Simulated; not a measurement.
**ThSiO4 (I4_1/amd):O_i (4-fold void), thermodynamic levels from a 48-atom cell**

Charge states of O_i (4-fold void) in ThSiO4 (I4_1/amd), set against the band edges. Model: a cell of 48 host atoms with 1 O put in.

Main program and level: unnamed code; place-levels on PBEsol runs: charge-transition levels and formation energies with image-charge correction and potential alignment at the atomic sites.

## 1. Starting point

The cell holds 49 atoms: 8 Th, 8 Si and 33 O. Cell: a = 9.515 Å, b = 9.515 Å, c = 10.083 Å, α = 58.0°, β = 58.0°, γ = 64.0°. It derives from ThSiO4 (space group I4_1/amd). Nearest the centre at fractional (0.750, 0.750, 0.516): O49 at 0.00 Å, O24 at 2.01 Å, O43 at 2.01 Å, O32 at 2.01 Å, O35 at 2.01 Å, Si12 at 2.36 Å, Th4 at 2.68 Å, O18 at 2.90 Å.

Screening for the image-charge correction: ε∞ = (3.70, 3.70, 3.93), ε0 = (13.47, 13.47, 11.97), computed on the host (DFPT, PBEsol).

The cell's shortest repeat is 9.5 Å.

## 2. The runs of each charge state

A transition level is the Fermi level at which two charge states cost the same, so each charge needs its own total energy, at its own relaxed structure.

Each atom starts 0.05 Å or so off its site in a random direction: a symmetric start keeps its symmetry, and would miss off-centre moves and Jahn–Teller distortions. Forces are taken at one point at (¼, ¼, ¼). The cell holds 2 electrons more than the neutral one, with a uniform background that keeps it neutral on the whole.

The sampling was tested on the host first: at the k-points planned (1x1x1 shifted 0.25 0.25 0.25) its energy lies -0.001 eV an atom from the dense-mesh value, under the bound of 0.02 eV set for this test; that bounds the host's error, not the defect's.

One state's input; the others differ in charge, spin, start and seed, and in occupations where the table says so.

Contents of qm2.relax/input.yaml:

```yaml
crystal:
  lattice:
    - [0.0, 7.12975487, 6.30160584]
    - [7.12975487, 0.0, 6.30160584]
    - [7.12975487, 7.12975487, 0.0]
  atoms:
    - { symbol: Th, position: [0.0, 0.0, 0.5] }
    - { symbol: Th, position: [0.25, 0.25, 0.75] }
    - { symbol: Th, position: [0.5, 0.5, 0.0] }
    - { symbol: Th, position: [0.75, 0.75, 0.25] }
    - { symbol: Th, position: [0.125, 0.625, 0.375] }
    - { symbol: Th, position: [0.375, 0.875, 0.625] }
    - { symbol: Th, position: [0.625, 0.125, 0.875] }
    - { symbol: Th, position: [0.875, 0.375, 0.125] }
    - { symbol: Si, position: [0.0, 0.0, 0.0] }
    - { symbol: Si, position: [0.25, 0.25, 0.25] }
    - { symbol: Si, position: [0.5, 0.5, 0.5] }
    - { symbol: Si, position: [0.75, 0.75, 0.75] }
    - { symbol: Si, position: [0.125, 0.625, 0.875] }
    - { symbol: Si, position: [0.375, 0.875, 0.125] }
    - { symbol: Si, position: [0.625, 0.125, 0.375] }
    - { symbol: Si, position: [0.875, 0.375, 0.625] }
    - { symbol: O, position: [0.24484005, 0.42207044, 0.25515995] }
    - { symbol: O, position: [0.49484005, 0.67207044, 0.50515995] }
    - { symbol: O, position: [0.74484005, 0.92207044, 0.75515995] }
    - { symbol: O, position: [0.99484005, 0.17207044, 0.00515995] }
    - { symbol: O, position: [0.11984005, 0.79707044, 0.70292956] }
    - { symbol: O, position: [0.36984005, 0.04707044, 0.95292956] }
    - { symbol: O, position: [0.61984005, 0.29707044, 0.20292956] }
    - { symbol: O, position: [0.86984005, 0.54707044, 0.45292956] }
    - { symbol: O, position: [0.04707044, 0.36984005, 0.63015995] }
    - { symbol: O, position: [0.29707044, 0.61984005, 0.88015995] }
    - { symbol: O, position: [0.54707044, 0.86984005, 0.13015995] }
    - { symbol: O, position: [0.79707044, 0.11984005, 0.38015995] }
    - { symbol: O, position: [0.17207044, 0.99484005, 0.82792956] }
    - { symbol: O, position: [0.42207044, 0.24484005, 0.07792956] }
    - { symbol: O, position: [0.67207044, 0.49484005, 0.32792956] }
    - { symbol: O, position: [0.92207044, 0.74484005, 0.57792956] }
    - { symbol: O, position: [0.07792956, 0.25515995, 0.24484005] }
    - { symbol: O, position: [0.32792956, 0.50515995, 0.49484005] }
    - { symbol: O, position: [0.57792956, 0.75515995, 0.74484005] }
    - { symbol: O, position: [0.82792956, 0.00515995, 0.99484005] }
    - { symbol: O, position: [0.20292956, 0.88015995, 0.29707044] }
    - { symbol: O, position: [0.45292956, 0.13015995, 0.54707044] }
    - { symbol: O, position: [0.70292956, 0.38015995, 0.79707044] }
    - { symbol: O, position: [0.95292956, 0.63015995, 0.04707044] }
    - { symbol: O, position: [0.13015995, 0.45292956, 0.86984005] }
    - { symbol: O, position: [0.38015995, 0.70292956, 0.11984005] }
    - { symbol: O, position: [0.63015995, 0.95292956, 0.36984005] }
    - { symbol: O, position: [0.88015995, 0.20292956, 0.61984005] }
    - { symbol: O, position: [0.00515995, 0.82792956, 0.17207044] }
    - { symbol: O, position: [0.25515995, 0.07792956, 0.42207044] }
    - { symbol: O, position: [0.50515995, 0.32792956, 0.67207044] }
    - { symbol: O, position: [0.75515995, 0.57792956, 0.92207044] }
  supercell: [1, 1, 1]
  defects: [{ interstitial: { symbol: O, position: [0.75, 0.75, 0.515796] } }]
total_charge: -2
basis:
  ecutwfc: 420
  xc_grid: 2
hamiltonian:
  xc: pbesol
kpoints:
  mp_grid: { grid: [1, 1, 1], shift: [0.25, 0.25, 0.25] }
scf:
  occupations: { method: fixed }
  max_iter: 100
output:
  forces: true
  charged_corrections: { epsilon: [3.7, 3.7, 3.93], static_epsilon: [13.47, 13.47, 11.97] }
relax:
  f_tol: 0.02
  max_steps: 80
  random_displacement: { amplitude: 0.05, seed: 1693 }
checkpoint:
  write: "../qm2.relax.run"
  compress: false
  write_wavefunctions: true
  write_every: 100000
```

Run with:

```console
> dft run input.yaml --threads 4 --pin off --max-ram 7536MiB --backend cpu --events-out ev --progress --plain --runs-dir out
```

The relaxed structure is kept and the sampling changed to a 2×2×2 shifted mesh.

The run of this state that the levels use, under PBEsol:

Contents of qm2.point/input.yaml:

```yaml
crystal:
  checkpoint: "../qm2.relax.run"
  host: checkpoint
total_charge: -2
basis:
  ecutwfc: 420
  xc_grid: 2
hamiltonian:
  xc: pbesol
kpoints:
  mp_grid: { grid: [2, 2, 2], shift: [0.5, 0.5, 0.5] }
scf:
  occupations: { method: fermi_dirac, width: 0.01 }
  max_iter: 100
output:
  forces: true
  eigenvalues: true
  charged_corrections:
    epsilon: [3.7, 3.7, 3.93]
    static_epsilon: [13.47, 13.47, 11.97]
    defect_position: [0.75, 0.75, 0.515796]
  eigenstates: { localisation: true }
  populations: true
  band_densities: [{ bands: [v1, v1] }, { bands: [c1, c1] }]
  write_density: true
  write_potential: true
  volumetric_format: npy
checkpoint:
  read: "../qm2.relax.run"
  write: "../qm2.point.run"
  compress: false
  write_wavefunctions: false
  write_every: 100000
```

Relaxations under PBEsol at one point at (¼, ¼, ¼); times on 4 threads of Arm Neoverse V2, shared host:

| charge | moment (μB) | occupations | outcome | steps | largest displacement against the far atoms (Å) | time |
| --- | --- | --- | --- | --- | --- | --- |
| −2 | 0 | fixed | converged | 8 | 0.97 | 41 s |
| −2 | 2 | fixed | converged | 12 | 1.10 | 2 min |
| −1 | 1 | fixed | converged | 13 | 1.10 | 2 min |
| 0 | 0 | fixed | converged | 12 | 1.05 | 66 s |
| 0 | 2 | fixed | converged | 11 | 0.44 | 1.8 min |
| +1 | 1 | fixed | converged | 10 | 0.98 | 2.2 min |

Single points under PBEsol at a 2×2×2 shifted mesh; times on 4 threads of Arm Neoverse V2, shared host:

| charge | moment (μB) | occupations | outcome | time |
| --- | --- | --- | --- | --- |
| −2 | 0 | fermi-dirac | converged | 31 s |
| −2 | 2 | fermi-dirac | converged | 86 s |
| −1 | 1 | fermi-dirac | converged | 66 s |
| 0 | 0 | fermi-dirac | converged | 31 s |
| 0 | 2 | fermi-dirac | converged | 75 s |
| +1 | 1 | fermi-dirac | converged | 72 s |

Distances (Å) from O49 to the nearest atoms after relaxation with PBEsol:

| charge | moment (μB) | 1. | 2. | 3. | 4. | 5. | 6. |
| --- | --- | --- | --- | --- | --- | --- | --- |
| −2 | 0 | Th 2.14 | Th 2.14 | O 2.46 | O 2.47 | O 2.49 | O 2.50 |
| −2 | 2 | Si 1.77 | O 1.98 | Th 2.48 | O 2.52 | Th 2.54 | O 2.57 |
| −1 | 1 | Si 1.78 | O 1.98 | Th 2.48 | O 2.53 | Th 2.54 | O 2.56 |
| 0 | 0 | O 1.49 | Si 2.33 | Th 2.39 | Th 2.41 | O 2.49 | O 2.70 |
| 0 | 2 | O 2.11 | O 2.14 | O 2.30 | Th 2.50 | Th 2.54 | O 2.63 |
| +1 | 1 | O 1.39 | Si 2.42 | O 2.45 | Th 2.47 | O 2.67 | Th 2.70 |

## 3. place-levels, PBEsol

A charged cell interacts with its images and the background, and its potential has another zero than the host's. place-levels removes the first by a point-charge model, screened by the static dielectric constant since the ions have relaxed around the charge, and the second by comparing potentials at atoms far from the defect.

The host is a run of the defect-free crystal in the same cutoffs, grids and k-points, so that basis and sampling errors cancel in part in the differences. Its band edges come from a run of the primitive cell that searches the zone for them. Chemical potentials are energies per atom of O (O2 molecule), run with the same functional and cutoff.

Contents of levels.point.yaml:

```yaml
host:
  run: host.point.run
  levels_from: { run: edges.point.run }
states: [qm2.point.run, qm2_M2.point.run, qm1_M1.point.run, q0.point.run, q0_M2.point.run, qp1_M1.point.run]
geometry_from:
  qm2.point.run: qm2.relax.run
  qm2_M2.point.run: qm2_M2.relax.run
  qm1_M1.point.run: qm1_M1.relax.run
  q0.point.run: q0.relax.run
  q0_M2.point.run: q0_M2.relax.run
  qp1_M1.point.run: qp1_M1.relax.run
  host.point.run: host.relax.run
chemical_potentials:
  O:
    energy: -558.282649
    dataset: "<sha256 of the dataset>"
epsilon: [3.7, 3.7, 3.93]
static_epsilon: [13.47, 13.47, 11.97]
vertical:
  - { from: qm2.point.run, to: qm2.point_neutral.run }
  - { from: qm2_M2.point.run, to: qm2_M2.point_neutral.run }
  - { from: qm1_M1.point.run, to: qm1_M1.point_neutral.run }
  - { from: qp1_M1.point.run, to: qp1_M1.point_neutral.run }
```

Run with:

```console
> dft place-levels levels.point.yaml -- --threads 4 --pin off --max-ram 7536MiB
```

Numbers of over 12 decimals in the logs are rounded to 6 here.

Output:

```text
[... repeated set-up lines and file paths are left out, and long positions are rounded to six places ...]
(+1/0) 0.015 eV above the valence edge, 4.965 eV under the conduction edge
(0/-1) 2.130 eV above the valence edge, 2.850 eV under the conduction edge
(-1/-2) 2.412 eV above the valence edge, 2.568 eV under the conduction edge
formation energy of charge +1: +1.459 eV with the Fermi level at the valence edge
formation energy of charge 0: +1.474 eV with the Fermi level at the valence edge
formation energy of charge -1: +3.604 eV with the Fermi level at the valence edge
formation energy of charge -2: +6.016 eV with the Fermi level at the valence edge
vertical -2 to 0: no energy, since no alignment is typed
  the change from vertical[0].from (qm2.point.run) to vertical[0].to (qm2.point_neutral.run): by its potential at epsilon [3.7, 3.7, 3.93] it stands at 0.625 0.746 0.485, with an rms radius of about 3.4 Å (2.0 2.0 2.0 Å across the planes of the cell's [...]
vertical -2 to 0: no energy, since no alignment is typed
  the change from vertical[1].from (qm2_M2.point.run) to vertical[1].to (qm2_M2.point_neutral.run): by its spins about the atoms it stands at 0.872 0.546 0.460, with an rms radius of about 2.9 Å (1.6 1.7 1.7 Å across the planes of the cell's vectors); [...]
vertical -1 to 0: no energy, since no alignment is typed
  the change from vertical[2].from (qm1_M1.point.run) to vertical[2].to (qm1_M1.point_neutral.run): by its spins about the atoms it stands at 0.869 0.548 0.457, with an rms radius of about 1.7 Å (1.0 1.0 1.0 Å across the planes of the cell's vectors); [...]
vertical +1 to 0: no energy, since no alignment is typed
  the change from vertical[3].from (qp1_M1.point.run) to vertical[3].to (qp1_M1.point_neutral.run): by its potential at epsilon [3.7, 3.7, 3.93] it stands at 0.668 0.878 0.414, with an rms radius of about 2.0 Å (1.1 0.9 1.4 Å across the planes of the cell's [...]
  edges by pbesol of host.levels_from (edges.point.run), its mesh sampled to repeats of 35.67 Å (the valence edge +0.099 eV and the conduction edge -0.098 eV from those of the host's own run), gap 4.981 eV; the host is sampled to repeats of 19.03 Å
  the defect's cells are sampled to repeats of 19.03 Å, like sampling
  charge +1: -128014.4872 eV with its correction of +0.297 eV, at epsilon [13.47, 13.47, 11.97], aligned at sites: +0.1103 eV, mean over 14 atomic sites at or beyond 4.76 Å from the defect at [0.7500, 0.7500, 0.5158], with +0.000000 for the charge's moments [...]
  charge 0: +0.000 eV for its dipole among its images, +0.000 omitted
  charge -1: -127997.0713 eV with its correction of -0.015 eV, at epsilon [13.47, 13.47, 11.97], aligned at sites: +0.2010 eV, mean over 14 atomic sites at or beyond 4.76 Å from the defect at [0.7500, 0.7500, 0.5158], with +0.000000 for the charge's moments [...]
  charge -2: -127987.0241 eV with its correction of +0.288 eV, at epsilon [13.47, 13.47, 11.97], aligned at sites: +0.2287 eV, mean over 14 atomic sites at or beyond 4.76 Å from the defect at [0.7500, 0.7500, 0.5158], with +0.000000 for the charge's moments [...]
  charge 0: states[4] (q0_M2.point.run) stands 1.718 eV higher, with a moment of 2.00 μB against 0.00
  charge -2: states[1] (qm2_M2.point.run) stands 2.858 eV higher, with a moment of 2.00 μB against 0.00
  states[1] (qm2_M2.point.run): levels filled in part (TS 0.005 eV): its energy is of no whole electron's
  of states[5] (qp1_M1.point.run): it parts from the run at its places by a charge that spreads by about 1.4 Å along one vector (1.4 Å or more is wide), by its potential at epsilon [3.7, 3.7, 3.93], taken for that of held ions (one typed too small widens it), [...]
  of states[3] (q0.point.run): its displacements don't fall off away from the defect: farther atoms stand 0.034 Å off the host's places. [...]
  of states[2] (qm1_M1.point.run): its alignment with the host at atomic sites is doubtful: a part of the defect, O at [0.9382, 0.4871, 0.3799], stands 2.91 Å off the defect's place or the host's site by it, at or past 2.83 Å (0.6 of the 4.76 Å from which on [...]
  of states[0] (qm2.point.run): it parts from the run at its places by a charge that spreads by about 2 Å along one vector (1.4 Å or more is wide), by its potential at epsilon [3.7, 3.7, 3.93], taken for that of held ions (one typed too small widens it), [...]
  of states[4] (q0_M2.point.run): its alignment with the host at atomic sites is doubtful: the mean over the far sites moves by +0.0516 eV from their farther parts to their nearer, more than 0.05 eV. [...]
  of states[1] (qm2_M2.point.run): it parts from the run at its places by a charge that spreads by about 1.7 Å along one vector (1.4 Å or more is wide), by the spins about the atoms, where the cell does not tell a trapped carrier from a band state. [...]
  of vertical[0].from (qm2.point.run): it parts from the run at its places by a charge that spreads by about 2 Å along one vector (1.4 Å or more is wide), by its potential at epsilon [3.7, 3.7, 3.93], taken for that of held ions (one typed too small widens [...]
  vertical[0].to (qm2.point_neutral.run): levels filled in part (TS 0.020 eV): its energy is of no whole electron's
  vertical[1].from (qm2_M2.point.run): levels filled in part (TS 0.005 eV): its energy is of no whole electron's
  of vertical[1].from (qm2_M2.point.run): its displacements don't fall off away from the defect: farther atoms stand 0.054 Å off the host's places. [...]
  of vertical[1].to (qm2_M2.point_neutral.run): its displacements don't fall off away from the defect: farther atoms stand 0.054 Å off the host's places. [...]
  of vertical[2].from (qm1_M1.point.run): its displacements don't fall off away from the defect: farther atoms stand 0.046 Å off the host's places. [...]
  of vertical[2].to (qm1_M1.point_neutral.run): its displacements don't fall off away from the defect: farther atoms stand 0.046 Å off the host's places. [...]
  of vertical[3].from (qp1_M1.point.run): its displacements don't fall off away from the defect: farther atoms stand 0.027 Å off the host's places. [...]
  of vertical[3].to (qp1_M1.point_neutral.run): its displacements don't fall off away from the defect: farther atoms stand 0.027 Å off the host's places. [...]
```

Elapsed: 0.47 s, on 4 threads of Arm Neoverse V2, shared host.

Levels between the charges placed, in eV above the valence top:

|  | gap (eV) | (+1/0) | (0/−1) | (−1/−2) |
| --- | --- | --- | --- | --- |
| PBEsol | 4.98 | 0.02 | 2.13 | 2.41 |

Corrections by state:

| charge | moment (μB) | image terms and alignment (eV) | band filling (eV) | ε used | over the lowest of its charge, as the program ranks them, band filling apart (eV) |
| --- | --- | --- | --- | --- | --- |
| +1 | 1.0 | 0.297 | - | principal values (11.97, 13.47, 13.47) | 0.000 |
| 0 | 0.0 | 0.000 | - | - | 0.000 |
| −1 | 1.0 | -0.015 | - | principal values (11.97, 13.47, 13.47) | 0.000 |
| −2 | 0.0 | 0.288 | - | principal values (11.97, 13.47, 13.47) | 0.000 |
| 0 | 2.0 | 0.000 | - | - | 1.718 |
| −2 | 2.0 | -0.012 | - | principal values (11.97, 13.47, 13.47) | 2.858 |

The charged structures listed were also run neutral, and place-levels reads from each pair, by the potential or the spins, how wide the charge is by which they differ; that can be the carrier of either run.

| charge | rms radius (Å) | spread where it is widest against the cell (Å) | wide from (Å) | reading |
| --- | --- | --- | --- | --- |
| +1 | 2.0 | 1.38 | 1.36 | wide |
| −1 | 1.7 | 1.02 | 1.36 | narrow |
| −2 | 3.4 | 2.01 | 1.36 | wide |

The neutral runs of these pairs need not share the spin of the lowest neutral state, and very wide values only mean spread over the cell.

From the program's caveats on the states, each cut to its opening words:

- charge +1 (1 μB): it parts from the run at its places by a charge that spreads by about 1.4 Å along one vector (1.4 Å or more is wide), by its potential at epsilon [3.7, 3.7, [...]
- charge +1 (1 μB): its displacements don't fall off away from the defect: farther atoms stand 0.027 Å off the host's places
- charge 0: its displacements don't fall off away from the defect: farther atoms stand 0.034 Å off the host's places
- charge −1 (1 μB): its alignment with the host at atomic sites is doubtful: a part of the defect, O at [0.9382, 0.4871, 0.3799], stands 2.91 Å off the defect's place or the [...]
- charge −1 (1 μB): its displacements don't fall off away from the defect: farther atoms stand 0.046 Å off the host's places
- charge −2: it parts from the run at its places by a charge that spreads by about 2 Å along one vector (1.4 Å or more is wide), by its potential at epsilon [3.7, 3.7, [...]
- charge −2: its alignment with the host at atomic sites is doubtful: the mean over the far sites moves by +0.1050 eV from their farther parts to their nearer, more than [...]
- charge 0 (2 μB): its alignment with the host at atomic sites is doubtful: the mean over the far sites moves by +0.0516 eV from their farther parts to their nearer, more than [...]
- charge −2 (2 μB): it parts from the run at its places by a charge that spreads by about 1.7 Å along one vector (1.4 Å or more is wide), by the spins about the atoms, where the [...]
- charge −2 (2 μB): its alignment with the host at atomic sites is doubtful: a part of the defect, O at [0.9370, 0.4849, 0.3824], stands 2.91 Å off the defect's place or the [...]
- charge −2 (2 μB): its displacements don't fall off away from the defect: farther atoms stand 0.054 Å off the host's places
- charge −2 (2 μB): its moments are held at its close (magnetization.spin_locking), by a field of 1.400 eV a Bohr magneton, and its energy and levels are of the state that this [...]

Chemical potentials of the elements' reference phases, run alike. Formation energy by charge state (elemental references; gap 4.98 eV):

| charge | at valence top (eV) | at conduction bottom (eV) | correction included (eV) |
| --- | --- | --- | --- |
| +1 | 1.46 | 6.44 | 0.30 |
| 0 | 1.47 | 1.47 | 0.00 |
| −1 | 3.60 | -1.38 | -0.01 |
| −2 | 6.02 | -3.94 | 0.29 |

(Fermi level (eV), lowest formation energy (eV)): (0.00, 1.46), (0.45, 1.47), (0.90, 1.47), (1.36, 1.47), (1.81, 1.47), (2.26, 1.34), (2.72, 0.58), (3.17, -0.33), (3.62, -1.23), (4.08, -2.14), (4.53, -3.04), (4.98, -3.94)

[end of part 1 of 2]

[Logs are printed without paths, hosts, clocks, repeated set-up lines and the standing remarks that a program may print on its own settings, such as how far it seeks lower states.]

[Hosts, paths, dates, database ids (printed as entryN), source tags and the programs' standing remarks are cut or masked in the printed files.]

[Where a table of states has a column of steps, it counts the stored structures, which are thinned; the runs took as many ionic steps or more.]

[A defect's name tells the site on which it was built; relaxed atoms can leave that site.]

[For some hosts the program warned that the k-mesh of the response run may be too coarse for force constants and the static dielectric constant; such warnings are not shown here.]
